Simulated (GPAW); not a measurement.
## Ti K ELNES/XANES of Ti3AlN (Pm-3m) from DFT

What does one-electron theory with a core hole give for the Ti K edge of Ti3AlN (Pm-3m)?

Method: X-ray absorption from dipole matrix elements to empty bands, plane-wave PAW LDA, in GPAW 26.7.0.

## Step 1: The structure

Symmetry: Pm-3m, No. 221, cubic system. Conventional cell: a = 4.117 Å, b = 4.117 Å, c = 4.117 Å, α = 90.00°, β = 90.00°, γ = 90.00°. Nearest to Ti lie 2 N at 2.06 Å. Nearest to Al lie 12 Ti at 2.91 Å. Nearest to N lie 6 Ti at 2.06 Å. Farther neighbours and most contacts between anions are not listed.

Structure file:

```cif
data_structure
_symmetry_space_group_name_H-M 'Pm-3m'
_symmetry_Int_Tables_number 221
_cell_length_a 4.1170
_cell_length_b 4.1170
_cell_length_c 4.1170
_cell_angle_alpha 90.000
_cell_angle_beta 90.000
_cell_angle_gamma 90.000
_cell_volume 69.78
loop_
_atom_site_label
_atom_site_type_symbol
_atom_site_symmetry_multiplicity
_atom_site_Wyckoff_symbol
_atom_site_fract_x
_atom_site_fract_y
_atom_site_fract_z
_atom_site_occupancy
Ti1 Ti 3 c 0.00000 0.50000 0.50000 1
Al1 Al 1 a 0.00000 0.00000 0.00000 1
N1 N 1 b 0.50000 0.50000 0.50000 1
```

## Step 2: Ground state of the crystal

The ground state comes first: it tells whether the system has a gap, which decides how the excited electron is treated.

scf.py

```python
import numpy as np
from ase import Atoms
from ase.parallel import parprint, paropen
from gpaw import GPAW, PW, FermiDirac, Mixer, MixerDif, setup_paths
from gpaw.test import gen
setup_paths.insert(0, '.')
gen('Ti', name='nch1s', xcname='LDA', corehole=(1, 0, 0), write_xml=True)
from gpaw.mpi import world
world.barrier()

atoms = Atoms('Ti3AlN',
    cell=[[4.11700859, 0, 0],
     [0, 4.11700859, 0],
     [0, 0, 4.11700859]],
    scaled_positions=[[0, 0.5, 0.5],
     [0.5, 0.5, 0],
     [0.5, 0, 0.5],
     [0, 0, 0],
     [0.5, 0.5, 0.5]],
    pbc=True)
atoms.calc = calc = GPAW(legacy_gpaw=True, mode=PW(500), xc='LDA', setups={0: 'nch1s'},
    kpts={'size': (6, 6, 6), 'gamma': True}, occupations=FermiDirac(0.05),
    charge=0, mixer=Mixer(0.1, 5, 50), maxiter=150,
    convergence={'density': 0.0001}, txt='scf.txt')
energy = atoms.get_potential_energy() + calc.get_reference_energy()
ef = calc.get_fermi_level()
out = dict(energy=energy, fermi=ef, forces=atoms.get_forces().tolist())
parprint(f'all-electron energy {energy:.4f} eV, Fermi level {ef:.4f} eV')
ev = np.array([[calc.get_eigenvalues(k, s) for k in range(len(calc.get_ibz_k_points()))] for s in range(calc.get_number_of_spins())])
out['homo'], out['lumo'], out['counts'] = ev[ev < ef].max(), ev[ev > ef].min(), sorted(set((ev < ef).sum((0, 2)).tolist()))
out['filled'] = (ev[:, 0] < ef).sum(1).tolist()
import json
with paropen('out.json', 'w') as f:
    json.dump(out, f)
```

The run is started by

```
> OMP_NUM_THREADS=1 mpirun -n 4 gpaw python scf.py
```

Numbers of over 12 decimals in the logs are rounded to 6 here.

Output:

```text
Input parameters:
  convergence: {density: 0.0001}
  kpts: {gamma: True,
         size: (6, 6, 6)}
  maxiter: 150
  mixer: {backend: pulay,
          beta: 0.1,
          method: separate,
          nmaxold: 5,
          weight: 50}
  mode: {ecut: 500.0,
         name: pw}
  occupations: {fixmagmom: False,
                name: fermi-dirac,
                width: 0.05}
  setups: {0: nch1s}

Initialize ...

[... PAW data sets ...]

Reference energy: -77571.142923  # eV

Spin-paired calculation

[... convergence settings ...]
Symmetries present (total): 16
  [... symmetry matrices ...]

216 k-points: 6 x 6 x 6 Monkhorst-Pack grid + [1/12,1/12,1/12]
40 k-points in the irreducible part of the Brillouin zone
       k-points in crystal coordinates                weights
   0:     0.00000000    0.00000000    0.00000000          1/216
   1:     0.00000000    0.16666667    0.00000000          4/216
   2:     0.00000000    0.16666667    0.16666667          4/216
   3:     0.00000000    0.33333333    0.00000000          4/216
   4:     0.00000000    0.33333333    0.16666667          8/216
   5:     0.00000000    0.33333333    0.33333333          4/216
   6:     0.00000000    0.50000000    0.00000000          2/216
   7:     0.00000000    0.50000000    0.16666667          4/216
   8:     0.00000000    0.50000000    0.33333333          4/216
   9:     0.00000000    0.50000000    0.50000000          1/216
          ...
  39:     0.50000000    0.50000000    0.50000000          1/216

Wave functions: Plane wave expansion
  Cutoff energy: 500.000 eV
  Number of coefficients (min, max): 1736, 1800
  Pulay-stress correction: 0.000000 eV/Ang^3 (de/decut=0.000000)
  Using FFTW library
  Wavefunction extrapolation:
    Improved wavefunction reuse through dual PAW basis

Occupation numbers: Fermi-Dirac:
  width: 0.0500  # eV

Eigensolver
   Davidson(niter=2)

Densities:
  Coarse grid: 24*24*24 grid
  Fine grid: 48*48*48 grid
  Total Charge: 0.000000

Density mixing:
  Method: separate
  Backend: pulay
  Linear mixing parameter: 0.1
  old densities: 5
  Width of damping distribution: 1.1
  Damping of long wavelength oscillations: 50

[... Hamiltonian set-up ...]
Number of atoms: 5
Number of atomic orbitals: 47
Number of bands in calculation: 31
Number of valence electrons: 44
Bands to converge: occupied

... initialized

Initializing position-dependent things.

Density initialized from atomic densities
Creating initial wave functions:
  31 bands from LCAO basis set

Positions:
   0 Ti     0.000000    2.058504    2.058504    ( 0.0000,  0.0000,  0.0000)
   1 Ti     2.058504    2.058504    0.000000    ( 0.0000,  0.0000,  0.0000)
   2 Ti     2.058504    0.000000    2.058504    ( 0.0000,  0.0000,  0.0000)
   3 Al     0.000000    0.000000    0.000000    ( 0.0000,  0.0000,  0.0000)
   4 N      2.058504    2.058504    2.058504    ( 0.0000,  0.0000,  0.0000)

Unit cell:
           periodic     x           y           z      points  spacing
  1. axis:    yes    4.117009    0.000000    0.000000    24     0.1715
  2. axis:    yes    0.000000    4.117009    0.000000    24     0.1715
  3. axis:    yes    0.000000    0.000000    4.117009    24     0.1715

  Lengths:   4.117009   4.117009   4.117009
  Angles:   90.000000  90.000000  90.000000

Effective grid spacing dv^(1/3) = 0.1715

iter:   1   -42.832375
iter:   2   -41.383538   -0.75  -1.25
iter:   3   -40.316725   -0.19  -1.34
iter:   4   -40.359756   -1.40  -1.65
iter:   5   -40.462100   -1.68  -1.67
iter:   6   -40.371700   -1.10  -1.84
iter:   7   -40.397794   -1.68  -2.32
iter:   8   -40.348818   -2.22  -2.24
iter:   9   -40.349793   -2.75  -2.87
iter:  10   -40.350028c  -3.56  -3.04
iter:  11   -40.350432c  -3.87  -2.99
iter:  12   -40.350491c  -4.48  -2.96
iter:  13   -40.350548c  -4.91  -2.97
iter:  14   -40.350249c  -5.35  -2.94
iter:  15   -40.350060c  -4.64  -2.96
iter:  16   -40.349116c  -3.08  -2.90
iter:  17   -40.349136c  -4.34  -3.24
iter:  18   -40.349143c  -5.17  -3.50
iter:  19   -40.349152c  -5.52  -3.55
iter:  20   -40.349157c  -5.79  -3.78
iter:  21   -40.349138c  -5.35  -3.95
iter:  22   -40.349137c  -6.08  -4.36c
iter:  23   -40.349144c  -6.19  -4.35c
iter:  24   -40.349142c  -7.84c -4.54c

Converged after 24 iterations.

Dipole moment: (-0.000000, -0.000000, -0.000000) |e|*Ang

Energy contributions relative to reference atoms: (reference = -77571.142923)

Kinetic:        +30.914458
Potential:      -28.762649
External:        +0.000000
XC:             -42.196911
Entropy (-ST):   -0.041131
Local:           -0.283474
SIC:             +0.000000
--------------------------
Free energy:    -40.369707
Extrapolated:   -40.349142

Showing only first 2 kpts
 Kpt  Band  Eigenvalues  Occupancy
  0    20      7.17551    2.00000
  0    21      7.17551    2.00000
  0    22     10.21214    0.00000
  0    23     10.21214    0.00000

  1    20      7.24562    2.00000
  1    21      7.27441    2.00000
  1    22      9.76519    0.00000
  1    23      9.91021    0.00000

Fermi level: 8.99470

No gap
No difference between direct/indirect transitions

Forces in eV/Ang:
  0 Ti    0.00000    0.00000    0.00000
  1 Ti   -0.00000    0.00000    0.00000
  2 Ti   -0.00000    0.00000    0.00000
  3 Al   -0.00000    0.00000    0.00000
  4 N    -0.00000   -0.00000    0.00000
Scalar-relativistic atomic LDA calculation for Ti (Titanium, Z=22)
Core hole in 1s state (1s occupation: 2.0)
600 radial gridpoints.
|------------------------------------------------|
|------------------------------------------------|
[... the atom generator's iteration count ...]

Energy contributions:
-------------------------
Kinetic:     +858.169401
XC:           -40.035523
Potential:  -1669.760805
-------------------------
Total:       -851.626927

state      eigenvalue         ekin         rmax
-----------------------------------------------
1s^2.0 :  -178.412898   235.142209        0.046
2s^2.0 :   -19.674824    40.676506        0.270
2p^6.0 :   -16.315972    39.591103        0.219
3s^2.0 :    -2.287902     8.427789        0.869
3p^6.0 :    -1.425558     7.161594        0.900
3d^2.0 :    -0.164024     3.704740        0.977
4s^2.0 :    -0.168799     0.875365        2.882
4p^0.0 :    -0.056429     0.465286        3.811
-----------------------------------------------
(units: Bohr and Hartree)

Generating PAW setup
Kinetic energy of the core from tauc = 793.509929
Cutoffs:
rc(s)=2.400
rc(p)=2.000
rc(d)=2.000
rc(vbar)=1.800
rc(comp)=2.300
rc(nct)=2.400

Kinetic energy of the core states: 789.184048
Charge: 0.0
Core electrons: 10.0
Valence electrons: 12.0
Pseudo-core charge: 0.000001
Shape function alpha=1.890
Pseudo-electron charge 6.382666
state    eigenvalue         norm
--------------------------------
3s(2) :    -2.287902     0.302066
4s(2) :    -0.168799     0.990650
3p(6) :    -1.425558     0.436626
4p(0) :    -0.056429     0.981035
3d(2) :    -0.164024     0.588737
*d    :     0.835976
--------------------------------

Diagonalizing with gridspacing h=0.050

state   all-electron     PAW
-------------------------------
3s:      -2.287902    -2.288205
3p:      -1.425558    -1.426242
3d:      -0.164024    -0.164519
*f:                    0.065395
-------------------------------
all-electron energy -77611.4921 eV, Fermi level 8.9947 eV
```

The job ended after 19 s (4 MPI ranks of Arm Neoverse V2, shared host; peak memory 0.22 GiB; 76 s of CPU time).

The mesh shows no gap, so the system is treated as a metal and the core electron is put at the Fermi level (neutral cell).

## Step 3: Spectrum without a core hole, Ti atom 1

This cheap baseline ignores the attraction of the hole: it shows the absorber's empty states as they are in the ground state. The data set with a hole of occupation 0 only carries the core orbital.

The absorber has 2 N at 2.06 Å (linear, site symmetry 4/mmm).

xas.py

```python
import numpy as np
from ase import Atoms
from ase.parallel import parprint, paropen
from gpaw import GPAW, PW, FermiDirac, Mixer, MixerDif, setup_paths
from gpaw.test import gen
setup_paths.insert(0, '.')
gen('Ti', name='nch1s', xcname='LDA', corehole=(1, 0, 0), write_xml=True)
from gpaw.mpi import world
world.barrier()

atoms = Atoms('Ti3AlN',
    cell=[[4.11700859, 0, 0],
     [0, 4.11700859, 0],
     [0, 0, 4.11700859]],
    scaled_positions=[[0, 0.5, 0.5],
     [0.5, 0.5, 0],
     [0.5, 0, 0.5],
     [0, 0, 0],
     [0.5, 0.5, 0.5]],
    pbc=True)
atoms.calc = calc = GPAW(legacy_gpaw=True, mode=PW(500), xc='LDA', setups={0: 'nch1s'},
    kpts={'size': (8, 8, 8), 'gamma': True}, occupations=FermiDirac(0.1),
    charge=0, mixer=Mixer(0.1, 5, 50), maxiter=150,
    convergence={'density': 0.0001}, txt='scf.txt')
energy = atoms.get_potential_energy() + calc.get_reference_energy()
ef = calc.get_fermi_level()
out = dict(energy=energy, fermi=ef, forces=atoms.get_forces().tolist())
parprint(f'all-electron energy {energy:.4f} eV, Fermi level {ef:.4f} eV')
ev = np.array([[calc.get_eigenvalues(k, s) for k in range(len(calc.get_ibz_k_points()))] for s in range(calc.get_number_of_spins())])
out['homo'], out['lumo'], out['counts'] = ev[ev < ef].max(), ev[ev > ef].min(), sorted(set((ev < ef).sum((0, 2)).tolist()))
out['filled'] = (ev[:, 0] < ef).sum(1).tolist()

from ase.units import Ha
from gpaw.xas import dipole_matrix_elements
nb = int(calc.get_number_of_electrons() / 2) + 60
top, nb = nb, nb + 8 + nb // 12
nscf = calc.fixed_density(kpts={'size': (6, 6, 6), 'gamma': True}, nbands=nb,
    convergence={'bands': top, 'eigenstates': 1e-5}, maxiter=60, txt='nscf.txt')
cell = atoms.cell.array
ops = [cell.T @ U.T @ np.linalg.inv(cell.T) for U in nscf.wfs.kd.symmetry.op_scc]
E = np.arange(-25, 34, 0.1)
fwhm = np.interp(E, [4, 25], [0.94, 3.5])
Y, X, zero, highest = 0, 0, 1e9, 1e9
for spin in range(nscf.get_number_of_spins()):
    wfs = nscf.wfs
    A = dipole_matrix_elements(wfs.setups[0])
    eps = np.zeros((wfs.kd.nibzkpts, nb))
    d = np.zeros((3, A.shape[1], wfs.kd.nibzkpts, nb), complex)
    for kpt in wfs.kpt_u:
        if kpt.s == spin and 0 in kpt.P_ani:
            eps[kpt.k] = kpt.eps_n * Ha
            d[:, :, kpt.k] = (kpt.weight * wfs.nspins / 2) ** 0.5 * np.inner(A, kpt.P_ani[0])
    world.sum(eps)
    world.sum(d)
    T = np.einsum('amkn,bmkn->abkn', d, d.conj()).real
    T = sum(np.einsum('ai,ijkn,bj->abkn', R, T, R) for R in ops) / len(ops)
    empty = eps > ef
    zero, highest = min(zero, eps[empty].min()), min(highest, eps[:, top - 1].min())
    lines = [(eps, T, empty)] if spin == 0 else lines + [(eps, T, empty)]
for eps, T, empty in lines:
    f = np.einsum('aakn->akn', T).reshape(3, -1)
    x = eps.ravel() - zero
    w = np.interp(x, E, fwhm) / 2.35482
    g = np.exp(-0.5 * ((E[:, None] - x) / w) ** 2) / (w * (2 * np.pi) ** 0.5)
    Y = Y + (f * empty.ravel()) @ g.T
    X = X + (f * ~empty.ravel()) @ g.T
out.update(E=E.round(2).tolist(), xas=Y.tolist(), xes=X.tolist(), zero=zero, valid=highest - zero, nk=len(eps), nb=nb)
for i in range(0, len(E), 10):
    parprint(f'{E[i]:7.2f}', *(f'{v:10.3e}' for v in Y[:, i]))
import json
with paropen('out.json', 'w') as f:
    json.dump(out, f)
```

The run is started by

```
> OMP_NUM_THREADS=1 mpirun -n 4 gpaw python xas.py
```

Output:

```text
Input parameters:
  convergence: {density: 0.0001}
  kpts: {gamma: True,
         size: (8, 8, 8)}
  maxiter: 150
  mixer: {backend: pulay,
          beta: 0.1,
          method: separate,
          nmaxold: 5,
          weight: 50}
  mode: {ecut: 500.0,
         name: pw}
  occupations: {fixmagmom: False,
                name: fermi-dirac,
                width: 0.1}
  setups: {0: nch1s}

Initialize ...

[...]
*d    :     0.835976
--------------------------------

Diagonalizing with gridspacing h=0.050

state   all-electron     PAW
-------------------------------
3s:      -2.287902    -2.288205
3p:      -1.425558    -1.426242
3d:      -0.164024    -0.164519
*f:                    0.065395
-------------------------------
all-electron energy -77611.4967 eV, Fermi level 8.9688 eV
[...]
32.00  5.169e-07  5.030e-07  5.030e-07
  33.00  4.955e-07  5.041e-07  5.041e-07
[key lines of the parts left out:]
Converged after 43 iterations.
Dipole moment: (-0.000000, -0.000000, -0.000000) |e|*Ang
Free energy:    -40.432612
Fermi level: 8.96883
```

Run time: 76 s. Hardware: 4 MPI ranks; peak memory 0.32 GiB; 5.1 min of CPU time.

The Ti K spectrum, Ti atom 1, no core hole (energy from the lowest empty level; intensity scaled to a mean of 1 over the first 20 eV):

```csv
E (eV),intensity
-2.0,0.00
-1.0,0.01
0.0,0.41
1.0,0.40
2.0,0.36
3.0,0.29
4.0,0.45
5.0,0.66
6.0,0.59
7.0,0.98
8.0,1.21
9.0,0.72
10.0,0.64
11.0,0.96
12.0,1.37
13.0,1.69
14.0,1.56
15.0,1.29
16.0,1.24
17.0,1.45
18.0,1.63
19.0,1.53
20.0,1.30
21.0,1.19
22.0,1.20
23.0,1.22
24.0,1.21
25.0,1.21
26.0,1.19
27.0,1.13
28.0,1.07
29.0,1.03
30.0,1.03
31.0,1.05
32.0,1.08
```

Main maxima below 30 eV (height): 0.4 eV (0.53), 5.3 eV (0.70), 7.8 eV (1.22), 13.2 eV (1.70), 18.1 eV (1.63) and 23.1 eV (1.22). A K edge sees empty p states, which here mix into the lowest empty bands, so that weight starts at the zero.

The same matrix elements for filled bands give the Ti K emission of Ti atom 1 (ground-state approximation; energy from the lowest empty level, largest value 1):

```
E (eV)  emission
-24.00      0.00
-23.25      0.00
-22.50      0.00
-21.75      0.00
-21.00      0.00
-20.25      0.00
-19.50      0.00
-18.75      0.00
-18.00      0.00
-17.25      0.00
-16.50      0.01
-15.75      0.22
-15.00      0.52
-14.25      0.19
-13.50      0.01
-12.75      0.00
-12.00      0.00
-11.25      0.00
-10.50      0.00
 -9.75      0.00
 -9.00      0.00
 -8.25      0.00
 -7.50      0.06
 -6.75      0.36
 -6.00      0.38
 -5.25      0.78
 -4.50      0.93
 -3.75      0.35
 -3.00      0.28
 -2.25      0.63
 -1.50      0.46
 -0.75      0.17
  0.00      0.13
  0.75      0.01
  1.50      0.00
  2.25      0.00
  3.00      0.00
```

Emission maxima: -15.0 eV (0.52), -4.8 eV (1.00) and -2.0 eV (0.70).

## Step 4: Reference energy of the supercell

The photon energy needs a difference of total energies, so the cell and mesh of the coming hole run are first run without a hole.

Changes to scf.py since step 2:

```diff
@@ -10,14 +10,29 @@
 
-atoms = Atoms('Ti3AlN',
-    cell=[[4.11700859, 0, 0],
-     [0, 4.11700859, 0],
-     [0, 0, 4.11700859]],
-    scaled_positions=[[0, 0.5, 0.5],
+atoms = Atoms('Ti12Al4N4',
+    cell=[[4.11700859, 4.11700859, 4.11700859],
+     [-4.11700859, 4.11700859, -4.11700859],
+     [-4.11700859, 4.11700859, 4.11700859]],
+    scaled_positions=[[0.25, 0, 0.25],
+     [0.75, 0.5, 0.25],
+     [0.25, 0.5, 0.75],
+     [0.75, 0, 0.75],
+     [0.5, 0.25, 0.75],
+     [0, 0.75, 0.75],
+     [0.5, 0.75, 0.25],
+     [0, 0.25, 0.25],
+     [0.25, 0.75, 0],
+     [0.75, 0.25, 0],
+     [0.25, 0.25, 0.5],
+     [0.75, 0.75, 0.5],
+     [0, 0, 0],
      [0.5, 0.5, 0],
+     [0, 0.5, 0.5],
      [0.5, 0, 0.5],
-     [0, 0, 0],
-     [0.5, 0.5, 0.5]],
+     [0.5, 0, 0],
+     [0, 0.5, 0],
+     [0.5, 0.5, 0.5],
+     [0, 0, 0.5]],
     pbc=True)
 atoms.calc = calc = GPAW(legacy_gpaw=True, mode=PW(500), xc='LDA', setups={0: 'nch1s'},
-    kpts={'size': (6, 6, 6), 'gamma': True}, occupations=FermiDirac(0.05),
+    kpts={'size': (4, 4, 4), 'gamma': True}, occupations=FermiDirac(0.1),
     charge=0, mixer=Mixer(0.1, 5, 50), maxiter=150,
```

The run is started by

```
> OMP_NUM_THREADS=1 mpirun -n 4 gpaw python scf.py
```

Output:

```text
Input parameters:
  convergence: {density: 0.0001}
  kpts: {gamma: True,
         size: (4, 4, 4)}
  maxiter: 150
  mixer: {backend: pulay,
          beta: 0.1,
          method: separate,
          nmaxold: 5,
          weight: 50}
  mode: {ecut: 500.0,
         name: pw}
  occupations: {fixmagmom: False,
                name: fermi-dirac,
                width: 0.1}
  setups: {0: nch1s}

Initialize ...

[...]
4s(2) :    -0.168799     0.990650
3p(6) :    -1.425558     0.436626
4p(0) :    -0.056429     0.981035
3d(2) :    -0.164024     0.588737
*d    :     0.835976
--------------------------------

Diagonalizing with gridspacing h=0.050

state   all-electron     PAW
-------------------------------
3s:      -2.287902    -2.288205
3p:      -1.425558    -1.426242
3d:      -0.164024    -0.164519
*f:                    0.065395
-------------------------------
all-electron energy -310445.9872 eV, Fermi level 8.9655 eV
[key lines of the parts left out:]
Converged after 30 iterations.
Dipole moment: (-0.000000, 0.000002, 0.000002) |e|*Ang
Free energy:   -161.728674
Fermi level: 8.96547
```

The job ended after 4.1 min (4 MPI ranks; peak memory 0.52 GiB; 16 min of CPU time).

Reference energy: -310445.987 eV with the cores included.

(Part 1 of 2 ends here.)

[Banner, clock and machine lines of the logs are left out without a mark of their own.]

[Logs are printed without paths, hosts, clocks, repeated set-up lines and the standing remarks that a program may print on its own settings, such as how far it seeks lower states.]

[Hosts, paths, dates, database ids (printed as entryN), source tags and the programs' standing remarks are cut or masked in the printed files.]

[Lists of maxima count a maximum above −3 eV only where it reaches 4 % of the highest in the window and stands out from its surroundings by 2 % of it (1.5 % where it reaches 55 %); shoulders and weaker maxima are passed over, and of the rest the first, up to two pre-edge ones and the few strongest are named.]
